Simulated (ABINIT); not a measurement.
**In2S3 (R-3c): G0W0 in ABINIT against the bands in the screening**

How does the gap of In2S3 (R-3c) converge in the bands in the screening?

Method: PBEsol and many-body steps on it, plane waves, in ABINIT 10.8.3.

### 1. Starting point

The structure is trigonal, space group R-3c (No. 167). Conventional cell: a = 6.561 Å, b = 6.561 Å, c = 17.570 Å, α = 90.00°, β = 90.00°, γ = 120.00°. Nearest to In lie 6 S at 2.51 to 2.75 Å. S has 4 In at 2.51 to 2.75 Å nearest. Farther neighbours and most contacts between anions are not listed.

The cell and positions come from the Crystallography Open Database and are kept as given unless a step says otherwise.

### 2. Screening, 2×2×2 mesh, 52 bands, screening to 106.1 eV

This step: ABINIT 10.8.3; RPA screening on PBEsol, plane waves, norm-conserving pseudopotentials.

The RPA dielectric matrix is built and inverted for each q.

run.abi

```
acell 3*1.0 Angstrom
rprim 
  3.280500000020 1.893997558088 5.856666666700
  -3.280500000020 1.893997558088 5.856666666700
  0.000000000000 -3.787995116177 5.856666666700
ntypat 2
znucl 49 16
natom 10
typat 1 1 1 1 2 2 2 2 2 2
xred 
  0.355000000000 0.355000000000 0.355000000000
  0.145000000000 0.145000000000 0.145000000000
  0.645000000000 0.645000000000 0.645000000000
  0.855000000000 0.855000000000 0.855000000000
  0.560000000000 0.940000000000 0.250000000000
  0.250000000000 0.560000000000 0.940000000000
  0.940000000000 0.250000000000 0.560000000000
  0.440000000000 0.060000000000 0.750000000000
  0.750000000000 0.440000000000 0.060000000000
  0.060000000000 0.750000000000 0.440000000000
pp_dirpath "pseudos"
pseudos "In.upf, S.upf"
ecut 31
ngkpt 2 2 2
nshiftk 1
shiftk 0 0 0
kptopt 1
chksymbreak 0
istwfk *1
occopt 1
irdwfk 1
optdriver 3
nband 52
ecuteps 3.9
inclvkb 2
awtr 1
symchi 1
indata_prefix "in"
outdata_prefix "out"
tmpdata_prefix "tmp"
```

Launch:

```bash
$ OMP_NUM_THREADS=1 mpirun -n 8 abinit run.abi > log
```

The program printed:

```text
.Version 10.8.3 of ABINIT. v10.8.2 released Aug 2026.

 Symmetries : space group R-3 c (#167); Bravais hR (rhombohedral)
[... echo of the input left out ...]
== DATASET  1 ==================================================================
-   mpi_nproc: 8, omp_nthreads: 1 (-1 if OMP is not activated)

--- !DatasetInfo
iteration_state: {dtset: 1, }
dimensions: {natom: 10, nkpt: 4, mband: 52, nsppol: 1, nspinor: 1, nspden: 1, mpw: 12219, }
cutoff_energies: {ecut:  31.0, pawecutdg:  -1.0, }
electrons: {nelect:   8.80000000E+01, charge:   0.00000000E+00, occopt:   1.00000000E+00, tsmear:   1.00000000E-02, }

 SCREENING: Calculation of the susceptibility and dielectric matrices

 Based on a program developped by R.W. Godby, V. Olevano, G. Onida, and L. Reining.
 Incorporated in ABINIT by V. Olevano, G.-M. Rignanese, and M. Torrent.
.Using double precision arithmetic ; gwpc =  8

[... cell and pseudopotentials left out ...]
--------------------------------------------------------------------------------

 ==== K-mesh for the wavefunctions ====
 Number of points in the irreducible wedge :     4
[... list of points left out ...]
 Together with 12 symmetry operations and time-reversal symmetry
 yields     8 points in the full Brillouin Zone.

 ==== Q-mesh for the screening function ====
 Number of points in the irreducible wedge :     4
[... list of points left out ...]
 Together with 12 symmetry operations and time-reversal symmetry
 yields     8 points in the full Brillouin Zone.

 setmesh: FFT mesh size selected  =    48x   48x   48
          total number of points  =       110592

 vcoul_init : cutoff-mode = AUXILIARY_FUNCTION
 q-points for optical limit:   1
     1)      0.000010    0.000020    0.000030

- screening: taking advantage of time-reversal symmetry
- Maximum band index for partially occupied states nbvw = 44
- Remaining bands to be divided among processors   nbcw = 8
- Number of bands treated by each node ~1

 Number of electrons calculated from density =   88.0000; Expected =   88.0000
 average of density, n =  0.059726
 r_s =    1.5870
 omega_plasma =   23.5743 [eV]

 calculating chi0 at frequencies [eV] :
  1    0.000000E+00    0.000000E+00
  2    0.000000E+00    2.357426E+01

--------------------------------------------------------------------------------
  q-point number  1        q = ( 0.000000, 0.000000, 0.000000) [r.l.u.]
--------------------------------------------------------------------------------
[... chi0 elements left out ...]
 For q-point:  0.000010 0.000020 0.000030
  dielectric constant =  38.9009
  dielectric constant without local fields =  42.1216

  Average fulfillment of the sum rule on Im[epsilon] for q-point    1 :      6.25  [%]
[... wings left out ...]
  q-point number  2        q = ( 0.500000, 0.000000, 0.000000) [r.l.u.]
--------------------------------------------------------------------------------
[... chi0 elements left out ...]
  Average fulfillment of the sum rule on Im[epsilon] for q-point    2 :     11.55  [%]

 [... 2 further q-points ...]
```

Run time: 5.9 s. Hardware: 8 MPI ranks of AMD EPYC 9B45 (Zen 5), shared host; peak memory 3.1 GiB.

This step gave:

| Quantity | Value |
| --- | --- |
| ε∞ with local fields, on this mesh, along the program's q direction | 38.90 |
| the same without local fields | 42.12 |
| plasma frequency | 23.57 eV |
| plane waves in the screening matrix | 549 |

Local fields lower ε∞ by 8 %. On a Γ-centred mesh this coarse the value itself is usually too large, while a short band sum pulls it down.

### 3. 52 bands

This step: G0W0 on PBEsol, plane waves, norm-conserving pseudopotentials.

run.abi: that of step 2 with these lines changed.

```diff
@@ -31,8 +31,17 @@
 irdwfk 1
-optdriver 3
-nband 52
+optdriver 4
+nband 133
+gwcalctyp 0
+ecutsigx 31
+symsigma 1
+nkptgw 2
+kptgw 
+  0.5000000000 0.0000000000 0.0000000000
+  0.0000000000 0.0000000000 0.0000000000
+bdgw 
+  43 46
+  43 46
 ecuteps 3.9
-inclvkb 2
-awtr 1
-symchi 1
+irdscr 1
+ppmodel 1
 indata_prefix "in"
```

The program printed:

```text
.Version 10.8.3 of ABINIT. v10.8.2 released Aug 2026.

 Symmetries : space group R-3 c (#167); Bravais hR (rhombohedral)
[... echo of the input left out ...]
== DATASET  1 ==================================================================
-   mpi_nproc: 8, omp_nthreads: 1 (-1 if OMP is not activated)

--- !DatasetInfo
iteration_state: {dtset: 1, }
dimensions: {natom: 10, nkpt: 4, mband: 133, nsppol: 1, nspinor: 1, nspden: 1, mpw: 12219, }
cutoff_energies: {ecut:  31.0, pawecutdg:  -1.0, }
electrons: {nelect:   8.80000000E+01, charge:   0.00000000E+00, occopt:   1.00000000E+00, tsmear:   1.00000000E-02, }

 SIGMA: Calculation of the GW corrections

 Based on a program developped by R.W. Godby, V. Olevano, G. Onida, and L. Reining.
 Incorporated in ABINIT by V. Olevano, G.-M. Rignanese, and M. Torrent.
.Using double precision arithmetic ; gwpc =  8

[... cell and pseudopotentials left out ...]
--------------------------------------------------------------------------------

 ==== K-mesh for the wavefunctions ====
 Number of points in the irreducible wedge :     4
[... list of points left out ...]
 Together with 12 symmetry operations and time-reversal symmetry
 yields     8 points in the full Brillouin Zone.

 ==== Q-mesh for screening function ====
 Number of points in the irreducible wedge :     4
[... list of points left out ...]
 Together with 12 symmetry operations and time-reversal symmetry
 yields     8 points in the full Brillouin Zone.

 vcoul_init : cutoff-mode = AUXILIARY_FUNCTION
 q-points for optical limit:   1
     1)      0.000010    0.000020    0.000030
 setmesh: FFT mesh size selected  =    72x   72x   72
          total number of points  =       373248

 Number of electrons calculated from density =   88.0000; Expected =   88.0000
 average of density, n =  0.059726
 r_s =    1.5870
 omega_plasma =   23.5743 [eV]

 === KS Band Gaps ===
  >>>> For spin  1
   Minimum direct gap =   0.6855 [eV], located at k-point      :   0.0000  0.0000  0.0000
   Fundamental gap    =   0.6104 [eV], Top of valence bands at :   0.5000  0.0000  0.0000
                                       Bottom of conduction at :   0.0000  0.0000  0.0000
 SIGMA fundamental parameters:
 PLASMON POLE MODEL  1
 number of plane-waves for SigmaX                12219
 number of plane-waves for SigmaC and W            549
 number of plane-waves for wavefunctions         12219
 number of bands                                   133
 number of independent spin polarizations            1
 number of spinorial components                      1
 number of k-points in IBZ                           4
 number of q-points in IBZ                           4
 number of symmetry operations                      12
 number of k-points in BZ                            8
 number of q-points in BZ                            8
 number of frequencies for dSigma/dE                 9
 frequency step for dSigma/dE [eV]                0.25
 number of omega for Sigma on real axis              0
 max omega for Sigma on real axis  [eV]           0.00
 zcut for avoiding poles [eV]                     0.10

 EPSILON^-1 parameters (SCR file):
 dimension of the eps^-1 matrix on file            549
 dimension of the eps^-1 matrix used               549
 number of plane-waves for wavefunctions         12219
 number of bands                                    52
 number of q-points in IBZ                           4
 number of frequencies                               2
 number of real frequencies                          1
 number of imag frequencies                          1

 matrix elements of self-energy operator (all in [eV])

 Perturbative Calculation

--- !SelfEnergy_ee
iteration_state: {dtset: 1, }
kpoint     : [   0.500,    0.000,    0.000, ]
spin       : 1
KS_gap     :    2.398
QP_gap     :    3.290
Delta_QP_KS:    0.892
data: !SigmaeeData |
     Band     E0 <VxcDFT>   SigX SigC(E0)      Z dSigC/dE  Sig(E)    E-E0       E
       43   4.173 -13.255 -15.488   2.750   0.740  -0.352 -12.872   0.382   4.555
       44   4.173 -13.255 -15.488   2.750   0.740  -0.352 -12.872   0.382   4.555
       45   6.570 -12.226  -8.492  -2.090   0.776  -0.289 -10.951   1.275   7.845
       46   6.570 -12.226  -8.492  -2.090   0.776  -0.289 -10.951   1.275   7.845

--- !SelfEnergy_ee
iteration_state: {dtset: 1, }
kpoint     : [   0.000,    0.000,    0.000, ]
spin       : 1
KS_gap     :    0.685
QP_gap     :    1.797
Delta_QP_KS:    1.111
data: !SigmaeeData |
     Band     E0 <VxcDFT>   SigX SigC(E0)      Z dSigC/dE  Sig(E)    E-E0       E
       43   4.098 -13.116 -15.484   2.810   0.738  -0.356 -12.790   0.325   4.423
       44   4.098 -13.116 -15.484   2.810   0.738  -0.356 -12.790   0.325   4.423
       45   4.783 -12.975  -9.150  -2.000   0.787  -0.271 -11.539   1.437   6.220
       46   6.558 -12.534  -9.099  -1.938   0.765  -0.307 -11.388   1.146   7.704

== END DATASET(S) ==============================================================
================================================================================

 -outvars: echo values of variables after computation  --------
           etotal      0.0000000000E+00
            nband         133
             nkpt           4
          spgroup         167
 [... the other variables as echoed above ...]

 Calculation completed.
```

It took 9.8 s on 8 MPI ranks; peak memory 3.5 GiB; 77 s of CPU time.

This step gave:

| Quantity | Value |
| --- | --- |
| G0W0 gap on the points computed | 1.665 eV |
| starting gap on the mesh | 0.6106 eV |
| k of the valence top | 0.5, 0, 0 |
| k of the conduction bottom | 0, 0, 0 |
| Z at the valence top | 0.74 |
| Z at the conduction bottom | 0.787 |
| least direct G0W0 gap on the computed points | 1.797 eV |

### 4. Screening, 2×2×2 mesh, 64 bands, screening to 106.1 eV

This step: RPA screening on PBEsol, plane waves, norm-conserving pseudopotentials.

run.abi: that of step 3 with these lines changed.

```diff
@@ -31,17 +31,8 @@
 irdwfk 1
-optdriver 4
-nband 133
-gwcalctyp 0
-ecutsigx 31
-symsigma 1
-nkptgw 2
-kptgw 
-  0.5000000000 0.0000000000 0.0000000000
-  0.0000000000 0.0000000000 0.0000000000
-bdgw 
-  43 46
-  43 46
+optdriver 3
+nband 64
 ecuteps 3.9
-irdscr 1
-ppmodel 1
+inclvkb 2
+awtr 1
+symchi 1
 indata_prefix "in"
```

The program printed:

```text
.Version 10.8.3 of ABINIT. v10.8.2 released Aug 2026.

 Symmetries : space group R-3 c (#167); Bravais hR (rhombohedral)
[... echo of the input left out ...]
== DATASET  1 ==================================================================
-   mpi_nproc: 8, omp_nthreads: 1 (-1 if OMP is not activated)

--- !DatasetInfo
iteration_state: {dtset: 1, }
dimensions: {natom: 10, nkpt: 4, mband: 64, nsppol: 1, nspinor: 1, nspden: 1, mpw: 12219, }
cutoff_energies: {ecut:  31.0, pawecutdg:  -1.0, }
electrons: {nelect:   8.80000000E+01, charge:   0.00000000E+00, occopt:   1.00000000E+00, tsmear:   1.00000000E-02, }

 SCREENING: Calculation of the susceptibility and dielectric matrices

 Based on a program developped by R.W. Godby, V. Olevano, G. Onida, and L. Reining.
 Incorporated in ABINIT by V. Olevano, G.-M. Rignanese, and M. Torrent.
.Using double precision arithmetic ; gwpc =  8

[... cell and pseudopotentials left out ...]
--------------------------------------------------------------------------------

 ==== K-mesh for the wavefunctions ====
 Number of points in the irreducible wedge :     4
[... list of points left out ...]
 Together with 12 symmetry operations and time-reversal symmetry
 yields     8 points in the full Brillouin Zone.

 ==== Q-mesh for the screening function ====
 Number of points in the irreducible wedge :     4
[... list of points left out ...]
 Together with 12 symmetry operations and time-reversal symmetry
 yields     8 points in the full Brillouin Zone.

 setmesh: FFT mesh size selected  =    48x   48x   48
          total number of points  =       110592

 vcoul_init : cutoff-mode = AUXILIARY_FUNCTION
 q-points for optical limit:   1
     1)      0.000010    0.000020    0.000030

- screening: taking advantage of time-reversal symmetry
- Maximum band index for partially occupied states nbvw = 44
- Remaining bands to be divided among processors   nbcw = 20
- Number of bands treated by each node ~2

 Number of electrons calculated from density =   88.0000; Expected =   88.0000
 average of density, n =  0.059726
 r_s =    1.5870
 omega_plasma =   23.5743 [eV]

 calculating chi0 at frequencies [eV] :
  1    0.000000E+00    0.000000E+00
  2    0.000000E+00    2.357426E+01

--------------------------------------------------------------------------------
  q-point number  1        q = ( 0.000000, 0.000000, 0.000000) [r.l.u.]
--------------------------------------------------------------------------------
[... chi0 elements left out ...]
 For q-point:  0.000010 0.000020 0.000030
  dielectric constant =  40.5842
  dielectric constant without local fields =  43.3727

  Average fulfillment of the sum rule on Im[epsilon] for q-point    1 :     15.00  [%]
[... wings left out ...]
  q-point number  2        q = ( 0.500000, 0.000000, 0.000000) [r.l.u.]
--------------------------------------------------------------------------------
[... chi0 elements left out ...]
  Average fulfillment of the sum rule on Im[epsilon] for q-point    2 :     22.91  [%]

 [... 2 further q-points ...]
```

It took 11 s on 8 MPI ranks; peak memory 4.3 GiB; 83 s of CPU time.

This step gave:

```
ε∞ with local fields, on this mesh, along the program's q direction : 40.58
the same without local fields                                       : 43.37
plasma frequency                                                    : 23.57 eV
plane waves in the screening matrix                                 : 549
```

### 5. 64 bands

The self-energy is evaluated for the states that the input lists, and the levels follow from it, in one-shot runs by the linearised quasiparticle equation.

This step: G0W0 on PBEsol, plane waves, norm-conserving pseudopotentials.

run.abi: that of step 4 with these lines changed.

```diff
@@ -31,8 +31,17 @@
 irdwfk 1
-optdriver 3
-nband 64
+optdriver 4
+nband 133
+gwcalctyp 0
+ecutsigx 31
+symsigma 1
+nkptgw 2
+kptgw 
+  0.5000000000 0.0000000000 0.0000000000
+  0.0000000000 0.0000000000 0.0000000000
+bdgw 
+  43 46
+  43 46
 ecuteps 3.9
-inclvkb 2
-awtr 1
-symchi 1
+irdscr 1
+ppmodel 1
 indata_prefix "in"
```

The program printed:

```text
.Version 10.8.3 of ABINIT. v10.8.2 released Aug 2026.

 Symmetries : space group R-3 c (#167); Bravais hR (rhombohedral)
[... echo of the input left out ...]
== DATASET  1 ==================================================================
-   mpi_nproc: 8, omp_nthreads: 1 (-1 if OMP is not activated)

--- !DatasetInfo
iteration_state: {dtset: 1, }
dimensions: {natom: 10, nkpt: 4, mband: 133, nsppol: 1, nspinor: 1, nspden: 1, mpw: 12219, }
cutoff_energies: {ecut:  31.0, pawecutdg:  -1.0, }
electrons: {nelect:   8.80000000E+01, charge:   0.00000000E+00, occopt:   1.00000000E+00, tsmear:   1.00000000E-02, }

 SIGMA: Calculation of the GW corrections

 Based on a program developped by R.W. Godby, V. Olevano, G. Onida, and L. Reining.
 Incorporated in ABINIT by V. Olevano, G.-M. Rignanese, and M. Torrent.
.Using double precision arithmetic ; gwpc =  8

[... cell and pseudopotentials left out ...]
--------------------------------------------------------------------------------

 ==== K-mesh for the wavefunctions ====
 Number of points in the irreducible wedge :     4
[... list of points left out ...]
 Together with 12 symmetry operations and time-reversal symmetry
 yields     8 points in the full Brillouin Zone.

 ==== Q-mesh for screening function ====
 Number of points in the irreducible wedge :     4
[... list of points left out ...]
 Together with 12 symmetry operations and time-reversal symmetry
 yields     8 points in the full Brillouin Zone.

 vcoul_init : cutoff-mode = AUXILIARY_FUNCTION
 q-points for optical limit:   1
     1)      0.000010    0.000020    0.000030
 setmesh: FFT mesh size selected  =    72x   72x   72
          total number of points  =       373248

 Number of electrons calculated from density =   88.0000; Expected =   88.0000
[...]
number of omega for Sigma on real axis              0
 max omega for Sigma on real axis  [eV]           0.00
 zcut for avoiding poles [eV]                     0.10

 EPSILON^-1 parameters (SCR file):
 dimension of the eps^-1 matrix on file            549
 dimension of the eps^-1 matrix used               549
 number of plane-waves for wavefunctions         12219
 number of bands                                    64
 number of q-points in IBZ                           4
 number of frequencies                               2
 number of real frequencies                          1
 number of imag frequencies                          1

 matrix elements of self-energy operator (all in [eV])

 Perturbative Calculation

--- !SelfEnergy_ee
iteration_state: {dtset: 1, }
kpoint     : [   0.500,    0.000,    0.000, ]
spin       : 1
KS_gap     :    2.398
QP_gap     :    3.080
Delta_QP_KS:    0.683
data: !SigmaeeData |
     Band     E0 <VxcDFT>   SigX SigC(E0)      Z dSigC/dE  Sig(E)    E-E0       E
       43   4.173 -13.255 -15.488   2.804   0.757  -0.321 -12.822   0.432   4.605
       44   4.173 -13.255 -15.488   2.804   0.757  -0.321 -12.822   0.432   4.605
       45   6.570 -12.226  -8.492  -2.317   0.787  -0.270 -11.111   1.115   7.685
[...]
--- !SelfEnergy_ee
iteration_state: {dtset: 1, }
kpoint     : [   0.000,    0.000,    0.000, ]
spin       : 1
KS_gap     :    0.685
QP_gap     :    1.508
Delta_QP_KS:    0.822
data: !SigmaeeData |
     Band     E0 <VxcDFT>   SigX SigC(E0)      Z dSigC/dE  Sig(E)    E-E0       E
[...]
45   4.783 -12.975  -9.150  -2.314   0.794  -0.260 -11.775   1.200   5.983
       46   6.558 -12.534  -9.099  -2.116   0.779  -0.284 -11.506   1.028   7.586

== END DATASET(S) ==============================================================
================================================================================

 -outvars: echo values of variables after computation  --------
           etotal      0.0000000000E+00
            nband         133
             nkpt           4
          spgroup         167
 [... the other variables as echoed above ...]

 Calculation completed.
```

It took 9.8 s on 8 MPI ranks; peak memory 3.5 GiB.

Numbers from this step:

- G0W0 gap on the points computed: 1.378 eV
- starting gap on the mesh: 0.6106 eV
- k of the valence top: 0.5, 0, 0
- k of the conduction bottom: 0, 0, 0
- Z at the valence top: 0.757
- Z at the conduction bottom: 0.794
- least direct G0W0 gap on the computed points: 1.508 eV

The gap on the mesh goes from 0.61 eV to 1.38 eV, a correction of +0.77 eV.

[end of part 1 of 2]

[Paths, hosts, dates, memory and timing lines, banners, echoed tables and standing remarks are left out of the program output.]

[Logs are printed without paths, hosts, clocks, repeated set-up lines and the standing remarks that a program may print on its own settings, such as how far it seeks lower states.]

[Runs of the session that timed out or met a known fault of the program may be left out.]

[Hosts, paths, dates, database ids (printed as entryN), source tags and the programs' standing remarks are cut or masked in the printed files.]

[G0W0 gaps are taken among the corrected bands and points alone; a level outside them can change the order at an edge.]

[Where the unnamed code stands beside ABINIT at settings called matched, ABINIT's density can come from a denser mesh and the files from another edition; pairs whose starting gaps differed by over 0.03 eV were left out, so agreement reads better than it is.]
